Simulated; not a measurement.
## CsH (Fm-3m):V_H, thermodynamic levels from a 54-atom cell

Charge states of V_H in CsH (Fm-3m), set against the band edges. Model: a cell of 54 host atoms with 1 H taken out.

Calculated with an electronic-structure code; place-levels on HSE06 runs: charge-transition levels and formation energies with image-charge correction and potential alignment at the atomic sites.

In doubt: a hybrid run on one k-point (in some of the runs), which bears on gaps, levels and energies.

### Step 1. The starting structure

The cell holds 53 atoms: 27 Cs and 26 H. Its edges and angles: a = 13.257 Å, b = 13.257 Å, c = 13.257 Å, α = 60.0°, β = 60.0°, γ = 60.0°. It derives from CsH (space group Fm-3m). Nearest the centre at fractional (0.500, 0.500, 0.500): Cs46 at 3.12 Å, Cs50 at 3.12 Å, Cs34 at 3.12 Å, Cs28 at 3.12 Å, Cs44 at 3.12 Å, Cs32 at 3.12 Å, H12 at 4.42 Å, H16 at 4.42 Å.

Coordinates:

```xyz
53
Lattice="0.0000 9.3743 9.3743 9.3743 0.0000 9.3743 9.3743 9.3743 0.0000" Properties=species:S:1:pos:R:3 pbc="T T T"
Cs    0.0000    0.0000    0.0000
H     3.1248    3.1248    3.1248
Cs    3.1248    3.1248    0.0000
H     6.2495    6.2495    3.1248
Cs    6.2495    6.2495    0.0000
H     9.3743    9.3743    3.1248
Cs    3.1248    0.0000    3.1248
H     6.2495    3.1248    6.2495
Cs    6.2495    3.1248    3.1248
H     9.3743    6.2495    6.2495
Cs    9.3743    6.2495    3.1248
H    12.4991    9.3743    6.2495
Cs    6.2495    0.0000    6.2495
H     9.3743    3.1248    9.3743
Cs    9.3743    3.1248    6.2495
H    12.4991    6.2495    9.3743
Cs   12.4991    6.2495    6.2495
H    15.6238    9.3743    9.3743
Cs    0.0000    3.1248    3.1248
H     3.1248    6.2495    6.2495
Cs    3.1248    6.2495    3.1248
H     6.2495    9.3743    6.2495
Cs    6.2495    9.3743    3.1248
H     9.3743   12.4991    6.2495
Cs    3.1248    3.1248    6.2495
H     6.2495    6.2495    9.3743
Cs    6.2495    6.2495    6.2495
Cs    9.3743    9.3743    6.2495
H    12.4991   12.4991    9.3743
Cs    6.2495    3.1248    9.3743
H     9.3743    6.2495   12.4991
Cs    9.3743    6.2495    9.3743
H    12.4991    9.3743   12.4991
Cs   12.4991    9.3743    9.3743
H    15.6238   12.4991   12.4991
Cs    0.0000    6.2495    6.2495
H     3.1248    9.3743    9.3743
Cs    3.1248    9.3743    6.2495
H     6.2495   12.4991    9.3743
Cs    6.2495   12.4991    6.2495
H     9.3743   15.6238    9.3743
Cs    3.1248    6.2495    9.3743
H     6.2495    9.3743   12.4991
Cs    6.2495    9.3743    9.3743
H     9.3743   12.4991   12.4991
Cs    9.3743   12.4991    9.3743
H    12.4991   15.6238   12.4991
Cs    6.2495    6.2495   12.4991
H     9.3743    9.3743   15.6238
Cs    9.3743    9.3743   12.4991
H    12.4991   12.4991   15.6238
Cs   12.4991   12.4991   12.4991
H    15.6238   15.6238   15.6238
```

The host's dielectric constants go in as inputs: 3.30 for the electrons alone, 9.67 with the ions, from a response run on this crystal (DFPT, PBEsol) at that run's own cell.

The cell's shortest repeat is 13.3 Å.

### Step 2. What was run first

A transition level is the Fermi level at which two charge states cost the same, so each charge needs its own total energy.

The cell holds 1 electron more than the neutral one, with a uniform background that keeps it neutral on the whole.

One state's input; the others differ in charge, spin, start and seed, and in occupations where the table says so.

Input file qm1.ideal/input.yaml:

```yaml
crystal:
  lattice:
    - [0.0, 3.12476527, 3.12476527]
    - [3.12476527, 0.0, 3.12476527]
    - [3.12476527, 3.12476527, 0.0]
  atoms:
    - { symbol: Cs, position: [0.0, 0.0, 0.0] }
    - { symbol: H, position: [0.5, 0.5, 0.5] }
  supercell: [3, 3, 3]
  defects: [{ vacancy: 27 }]
total_charge: -1
basis:
  ecutwfc: 420
  xc_grid: 2
hamiltonian:
  xc: pbesol
kpoints:
  mp_grid: { grid: [1, 1, 1] }
scf:
  occupations: { method: fermi_dirac, width: 0.01 }
  max_iter: 100
output:
  forces: true
  charged_corrections:
    epsilon: 3.3
    static_epsilon: 9.67
    defect_position: [0.5, 0.5, 0.5]
  eigenvalues: true
checkpoint:
  write: "../qm1.ideal.run"
  compress: false
  write_wavefunctions: false
  write_every: 100000
```

Command:

```
> dft run input.yaml --threads 4 --pin off --max-ram 9420MiB --backend cpu --events-out ev --progress --plain --runs-dir out
```

Exact exchange opens the gap and lessens the self-interaction that spreads bound carriers; this run is a single point, since a relaxation would cost many times more.

The run of this state that the levels use, under HSE06:

Input file qm1.hyb/input.yaml:

```yaml
crystal:
  checkpoint: "../qm1.relax.run"
  host: checkpoint
total_charge: -1
basis:
  ecutwfc: 420
  xc_grid: 2
hamiltonian:
  xc: hse06
kpoints:
  mp_grid: { grid: [1, 1, 1] }
scf:
  occupations: { method: fixed }
  max_iter: 100
output:
  forces: true
  charged_corrections:
    epsilon: 3.3
    static_epsilon: 9.67
    defect_position: [0.5, 0.5, 0.5]
  eigenvalues: true
  eigenstates: { localisation: true }
  populations: true
checkpoint:
  read: "../qm1.relax.run"
  write: "../qm1.hyb.run"
  compress: false
  write_wavefunctions: false
  write_every: 100000
```

First single points under PBEsol at the zone centre alone; times on 4 threads of Intel Xeon 6975P-C (Granite Rapids), shared host:

```tsv
charge	moment (μB)	occupations	outcome	time
−1	0	fermi-dirac	converged	4.8 s
0	1	fermi-dirac	converged	9.7 s
```

Relaxations under PBEsol at the zone centre alone; times on 4 threads of Intel Xeon 6975P-C (Granite Rapids), shared host:

```tsv
charge	moment (μB)	occupations	outcome	steps	largest displacement against the far atoms (Å)	time
−1	0	fixed	converged	3	0.11	11 s
0	1	fixed	converged	4	0.14	25 s
```

Single points under HSE06 at the zone centre alone; times on 4 threads of Intel Xeon 6975P-C (Granite Rapids), shared host:

```tsv
charge	moment (μB)	occupations	outcome	time
−1	0	fixed	converged	60 s
0	1	fixed	converged	2.3 min
```

Distances (Å) from the ideal centre to the nearest atoms after relaxation with PBEsol:

```tsv
charge	moment (μB)	1.	2.	3.	4.	5.	6.
−1	0	Cs 3.23	Cs 3.23	Cs 3.23	Cs 3.23	Cs 3.23	Cs 3.24
0	1	Cs 3.25	Cs 3.25	Cs 3.26	Cs 3.26	Cs 3.26	Cs 3.26
```

### Step 3. place-levels, PBEsol, the zone centre alone

Input file levels.ideal.yaml:

```yaml
host:
  run: host.ideal.run
states: [qm1.ideal.run, q0_M1.ideal.run]
chemical_potentials:
  H:
    energy: -15.609288
    dataset: "<sha256 of the dataset>"
```

Command:

```
> dft place-levels levels.ideal.yaml -- --threads 4 --pin off --max-ram 9420MiB
```

Numbers of over 12 decimals in the logs are rounded to 6 here.

The program printed:

```text
(0/-1) 2.176 eV above the valence edge (+2.549 eV without the band-filling correction), in the conduction band; its two readings part by 0.019 eV
formation energy of charge 0: +0.815 eV with the Fermi level at the valence edge
formation energy of charge -1: +2.991 eV with the Fermi level at the valence edge
  edges by pbesol, gap 2.082 eV; the host is sampled to repeats of 13.26 Å
[... the lines on each state left out ...]
```

Elapsed: 0.06 s, on 4 threads of Intel Xeon 6975P-C (Granite Rapids), shared host.

Under PBEsol the gap is 2.08 eV, (0/−1) 2.18 (outside the gap) (with band filling) eV.

### Step 4. place-levels, PBEsol, the zone centre alone

levels.relax.yaml is levels.ideal.yaml with these lines changed:

```diff
-  run: host.ideal.run
-states: [qm1.ideal.run, q0_M1.ideal.run]
+  run: host.relax.run
+states: [qm1.relax.run, q0_M1.relax.run]
```

Command:

```
> dft place-levels levels.relax.yaml -- --threads 4 --pin off --max-ram 9420MiB
```

The program printed:

```text
[...]
formation energy of charge 0: +0.734 eV with the Fermi level at the valence edge
formation energy of charge -1: +2.971 eV with the Fermi level at the valence edge
  edges by pbesol, gap 2.082 eV; the host is sampled to repeats of 13.26 Å
[... the lines on each state left out ...]
```

It took 0.06 s on 4 threads of Intel Xeon 6975P-C (Granite Rapids), shared host.

Under PBEsol the gap is 2.08 eV, (0/−1) 2.24 (outside the gap) (with band filling) eV.

### Step 5. place-levels, PBEsol, one point at (¼, ¼, ¼)

The energy is taken again at one point at (¼, ¼, ¼), on the same structure.

qm1.quarter/input.yaml, as its differences from qm1.hyb/input.yaml of step 2:

```diff
@@ -8,5 +8,5 @@
 hamiltonian:
-  xc: hse06
+  xc: pbesol
 kpoints:
-  mp_grid: { grid: [1, 1, 1] }
+  mp_grid: { grid: [1, 1, 1], shift: [0.25, 0.25, 0.25] }
 scf:
@@ -25,3 +25,3 @@
   read: "../qm1.relax.run"
-  write: "../qm1.hyb.run"
+  write: "../qm1.quarter.run"
   compress: false
```

The job ended after 11 s (4 threads; peak memory 2.2 GiB; 41 s of CPU time).

levels.quarter.yaml is levels.relax.yaml with these lines changed:

```diff
-  run: host.relax.run
-states: [qm1.relax.run, q0_M1.relax.run]
+  run: host.quarter.run
+states: [qm1.quarter.run, q0_M1.quarter.run]
+geometry_from:
+  qm1.quarter.run: qm1.relax.run
+  q0_M1.quarter.run: q0_M1.relax.run
```

Command:

```
> dft place-levels levels.quarter.yaml -- --threads 4 --pin off --max-ram 9420MiB
```

The program printed:

```text
[...]
formation energy of charge 0: +0.770 eV with the Fermi level at the valence edge
formation energy of charge -1: +3.034 eV with the Fermi level at the valence edge
  edges by pbesol, gap 2.070 eV; the host is sampled to repeats of 13.26 Å
[... the lines on each state left out ...]
```

Elapsed: 0.09 s, on 4 threads of Intel Xeon 6975P-C (Granite Rapids), shared host.

Under PBEsol the gap is 2.07 eV, (0/−1) 2.26 (outside the gap) (with band filling) eV; the stage before (PBEsol, at other k-points) gave a gap of 2.08 eV and levels within 0.03 eV of these.

### Step 6. Levels against the band edges, PBEsol, a 2×2×2 shifted mesh

The energy is taken again at a 2×2×2 shifted mesh, on the same structure.

Input file qm1.mesh/input.yaml:

```yaml
crystal:
  checkpoint: "../qm1.relax.run"
  host: checkpoint
total_charge: -1
basis:
  ecutwfc: 420
  xc_grid: 2
hamiltonian:
  xc: pbesol
kpoints:
  mp_grid: { grid: [2, 2, 2], shift: [0.5, 0.5, 0.5] }
scf:
  occupations: { method: fixed }
  max_iter: 100
output:
  forces: true
  charged_corrections:
    epsilon: 3.3
    static_epsilon: 9.67
    defect_position: [0.5, 0.5, 0.5]
  eigenvalues: true
checkpoint:
  read: "../qm1.relax.run"
  write: "../qm1.mesh.run"
  compress: false
  write_wavefunctions: false
  write_every: 100000
```

Elapsed: 35 s, on 4 threads; peak memory 5.4 GiB.

levels.mesh.yaml is levels.quarter.yaml with these lines changed:

```diff
-  run: host.quarter.run
-states: [qm1.quarter.run, q0_M1.quarter.run]
+  run: host.mesh.run
+states: [qm1.mesh.run, q0_M1.mesh.run]
-  qm1.quarter.run: qm1.relax.run
-  q0_M1.quarter.run: q0_M1.relax.run
+  qm1.mesh.run: qm1.relax.run
+  q0_M1.mesh.run: q0_M1.relax.run
```

Command:

```
> dft place-levels levels.mesh.yaml -- --threads 4 --pin off --max-ram 9420MiB
```

The program printed:

```text
[...]
formation energy of charge 0: +0.830 eV with the Fermi level at the valence edge
formation energy of charge -1: +3.145 eV with the Fermi level at the valence edge
  edges by pbesol, gap 2.062 eV; the host is sampled to repeats of 26.51 Å
[... the lines on each state left out ...]
```

Wall time 0.09 s (4 threads of Intel Xeon 6975P-C (Granite Rapids), shared host).

Under PBEsol the gap is 2.06 eV, (0/−1) 2.31 (outside the gap) (with band filling) eV; the stage before (PBEsol, at other k-points) gave a gap of 2.07 eV and levels within 0.05 eV of these.

### Step 7. Placing the levels, PBEsol, a 2×2×2 Γ-centred mesh

The energy is taken again at a 2×2×2 Γ-centred mesh, on the same structure.

qm1.mesh0/input.yaml, as its differences from qm1.mesh/input.yaml of step 6:

```diff
@@ -10,3 +10,3 @@
 kpoints:
-  mp_grid: { grid: [2, 2, 2], shift: [0.5, 0.5, 0.5] }
+  mp_grid: { grid: [2, 2, 2] }
 scf:
@@ -23,3 +23,3 @@
   read: "../qm1.relax.run"
-  write: "../qm1.mesh.run"
+  write: "../qm1.mesh0.run"
   compress: false
```

Elapsed: 68 s, on 4 threads; peak memory 7.4 GiB.

levels.mesh0.yaml is levels.mesh.yaml with these lines changed:

```diff
-  run: host.mesh.run
-states: [qm1.mesh.run, q0_M1.mesh.run]
+  run: host.mesh0.run
+states: [qm1.mesh0.run, q0_M1.mesh0.run]
-  qm1.mesh.run: qm1.relax.run
-  q0_M1.mesh.run: q0_M1.relax.run
+  qm1.mesh0.run: qm1.relax.run
+  q0_M1.mesh0.run: q0_M1.relax.run
```

Command:

```
> dft place-levels levels.mesh0.yaml -- --threads 4 --pin off --max-ram 9420MiB
```

The program printed:

```text
(0/-1) 2.370 eV above the valence edge, in the conduction band
formation energy of charge 0: +0.837 eV with the Fermi level at the valence edge
formation energy of charge -1: +3.207 eV with the Fermi level at the valence edge
  edges by pbesol, gap 2.062 eV; the host is sampled to repeats of 26.51 Å
[... the lines on each state left out ...]
```

Elapsed: 0.09 s, on 4 threads of Intel Xeon 6975P-C (Granite Rapids), shared host.

Under PBEsol the gap is 2.06 eV, (0/−1) 2.37 (outside the gap) eV; the stage before (PBEsol, at other k-points) gave a gap of 2.06 eV and levels within 0.06 eV of these.

### Step 8. Placing the levels, HSE06

A charged cell interacts with its images and the background, and its potential has another zero than the host's. place-levels removes the first by a point-charge model, screened by the static dielectric constant since the ions have relaxed around the charge, and the second by comparing potentials at atoms far from the defect.

The host is a run of the defect-free crystal in the same cutoffs, grids and k-points, so that basis and sampling errors cancel in part in the differences. The host is run in a cell of 2 atoms on a matching mesh. Its band edges are searched through the zone by a band path, so the gap is smaller than, or equal to, that on the mesh. Chemical potentials are energies per atom of H (H2 molecule), run with the same functional and cutoff.

Input file levels.hyb.yaml:

```yaml
host:
  run: host.hyb.run
states: [qm1.hyb.run, q0_M1.hyb.run]
geometry_from:
  qm1.hyb.run: qm1.relax.run
  q0_M1.hyb.run: q0_M1.relax.run
chemical_potentials:
  H:
    energy: -15.897708
    dataset: "<sha256 of the dataset>"
```

Command:

```
> dft place-levels levels.hyb.yaml -- --threads 4 --pin off --max-ram 9420MiB
```

The program printed:

```text
(0/-1) 3.256 eV above the valence edge, in the conduction band
formation energy of charge 0: +0.859 eV with the Fermi level at the valence edge
formation energy of charge -1: +4.115 eV with the Fermi level at the valence edge
  edges by hse06, gap 3.196 eV; the host is sampled to repeats of 13.26 Å
  the defect's cells are sampled to repeats of 13.26 Å, like sampling
  charge 0: +0.000 eV for its dipole among its images, +0.000 omitted
  charge -1: -153660.0191 eV with its correction of +0.165 eV, at epsilon 9.67, aligned at sites: +0.0173 eV, mean over 21 atomic sites at or beyond 6.63 Å from the defect at [0.5000, 0.5000, 0.5000], with +0.000000 for the charge's moments and without [...]
  of the host: a hybrid's levels can ripple along a path where its exchange mesh is coarse, and an extremum then takes the crest, of which none of its warnings tells: converge the edges in the exchange mesh (kpoints.mp_grid)
  of states[1] (q0_M1.hyb.run): its only k-point is the zone centre, where a defect's energies can be off by tenths of an eV or more: see "From the zone centre to a mesh" in the quickstart; [...]
  of states[0] (qm1.hyb.run): how wide its charge is, is not read beside other atoms or cores, and a band state would take no correction. [...]
```

Elapsed: 0.1 s, on 4 threads.

Under HSE06 the gap is 3.20 eV, (0/−1) 3.26 (outside the gap) eV; the stage before (PBEsol, at other k-points) gave a gap of 2.06 eV and levels within 0.89 eV of these.

Levels between the charges placed, in eV above the valence top:

```tsv
	gap (eV)	(0/−1)
HSE06	3.20	3.26
```

Corrections by state:

```tsv
charge	moment (μB)	image terms and alignment (eV)	band filling (eV)	ε used	over the lowest of its charge, as the program ranks them, band filling apart (eV)
0	1.0	0.000	-	-	0.000
−1	0.0	0.165	-	9.67	0.000
```

From the program's caveats on the states, each cut to its opening words:

- charge 0 (1 μB), −1: its only k-point is the zone centre, where a defect's energies can be off by tenths of an eV or more
- charge 0 (1 μB), −1: its alignment with the host at atomic sites is doubtful: the cell is too small to show whether the defect's potential has decayed: take a larger one
- charge 0 (1 μB): flagged: stability check not made
- charge −1: how wide its charge is, is not read beside other atoms or cores, and a band state would take no correction
- charge −1: flagged: gap may close across zone

The host's formation energy from the elements is -0.182 eV per atom; it sets how far the chemical potentials can move.

Formation energies (eV), Cs-rich (Δμ(Cs) = 0.00 eV, Δμ(H) = -0.36 eV):

```tsv
charge	Fermi level at the valence top	at the conduction bottom
0	0.49	0.49
−1	3.75	0.56
```

Formation energies (eV), H-rich (Δμ(H) = 0.00 eV, Δμ(Cs) = -0.36 eV):

```tsv
charge	Fermi level at the valence top	at the conduction bottom
0	0.86	0.86
−1	4.11	0.92
```

### Step 9. What a wrong or other choice does

In this try the input is made faulty on purpose, to show what that does.

A choice is tested by changing it alone.

levels.hyb.try.yaml is levels.hyb.yaml with these lines changed:

```diff
+epsilon: 3.3
+static_epsilon: 3.3
```

Command:

```
> dft place-levels levels.hyb.try.yaml -- --threads 4 --pin off --max-ram 9420MiB
```

The program printed:

```text
[...]
formation energy of charge 0: +0.859 eV with the Fermi level at the valence edge
formation energy of charge -1: +4.269 eV with the Fermi level at the valence edge
  edges by hse06, gap 3.196 eV; the host is sampled to repeats of 13.26 Å
[... the lines on each state left out ...]
```

The job ended after 0.1 s (4 threads of Intel Xeon 6975P-C (Granite Rapids), shared host).

The change: the electronic dielectric constant for relaxed ions.

Levels in eV above the valence top; the changed ones are not the defect's:

```tsv
	gap (eV)	(0/−1)
changed	3.20	3.41
as set up	3.20	3.26
```

The largest shift is 0.15 eV, band-filling terms included.

### Step 10. Cost and result

Levels between neighbouring charges, in eV above each run's own valence top:

```tsv
	gap (eV)	(0/−1)	CPU time a state at this stage (restarts are quicker than cold starts)
PBEsol on ideal sites, zone centre alone	2.08	2.18	26 s
PBEsol, zone centre alone (relaxations)	2.08	2.24	67 s
PBEsol, (¼, ¼, ¼)	2.07	2.26	73 s
PBEsol, 2×2×2 shifted mesh	2.06	2.31	3.4 min
PBEsol, 2×2×2 Γ-centred mesh	2.06	2.37	4.8 min
HSE06 on PBEsol structures, zone centre alone	3.20	3.26	6.2 min
```

### Step 11. Outcome

```json
{
 "gap of the host": "3.20 eV (HSE06)",
 "level (0/minus 1)": "3.26 eV above the valence top, past the conduction bottom",
 "lowest of the charges placed, just above the valence top (0.02 eV)": "0",
 "lowest of the charges placed, just below the conduction bottom (0.02 eV)": "0",
 "lowest formation energy at mid-gap of the charges run, Cs-rich": "0.49 eV",
 "lowest formation energy at mid-gap of the charges run, H-rich": "0.86 eV"
}
```

In words: Of the charges placed (−1 and 0), 0 is the lowest from 0.02 eV above the valence top to 0.02 eV below the conduction bottom, a gap of 3.20 eV. (0/−1) lies 0.06 eV from a band edge, less than the doubt on such levels. Charges above 0 were not placed, so these runs say nothing of levels that involve them. States placed: 0 at 1 μB; −1 at 0 μB. Other spin states or structures, where not listed, weren't placed. The program doubts the alignment of potentials for at least one state, a sign that the cell is small. Limits: sampling at the zone centre alone can move energies of charged and open-shell states by tenths of an eV or more in cells of this size; spin–orbit coupling, which can matter with heavy atoms, is left out; the structures are those of PBEsol.

[Logs are printed without paths, hosts, clocks, repeated set-up lines and the standing remarks that a program may print on its own settings, such as how far it seeks lower states.]

[Hosts, paths, dates, database ids (printed as entryN), source tags and the programs' standing remarks are cut or masked in the printed files.]

[Where a table of states has a column of steps, it counts the stored structures, which are thinned; the runs took as many ionic steps or more.]

[A defect's name tells the site on which it was built; relaxed atoms can leave that site.]

[For some hosts the program warned that the k-mesh of the response run may be too coarse for force constants and the static dielectric constant; such warnings are not shown here.]
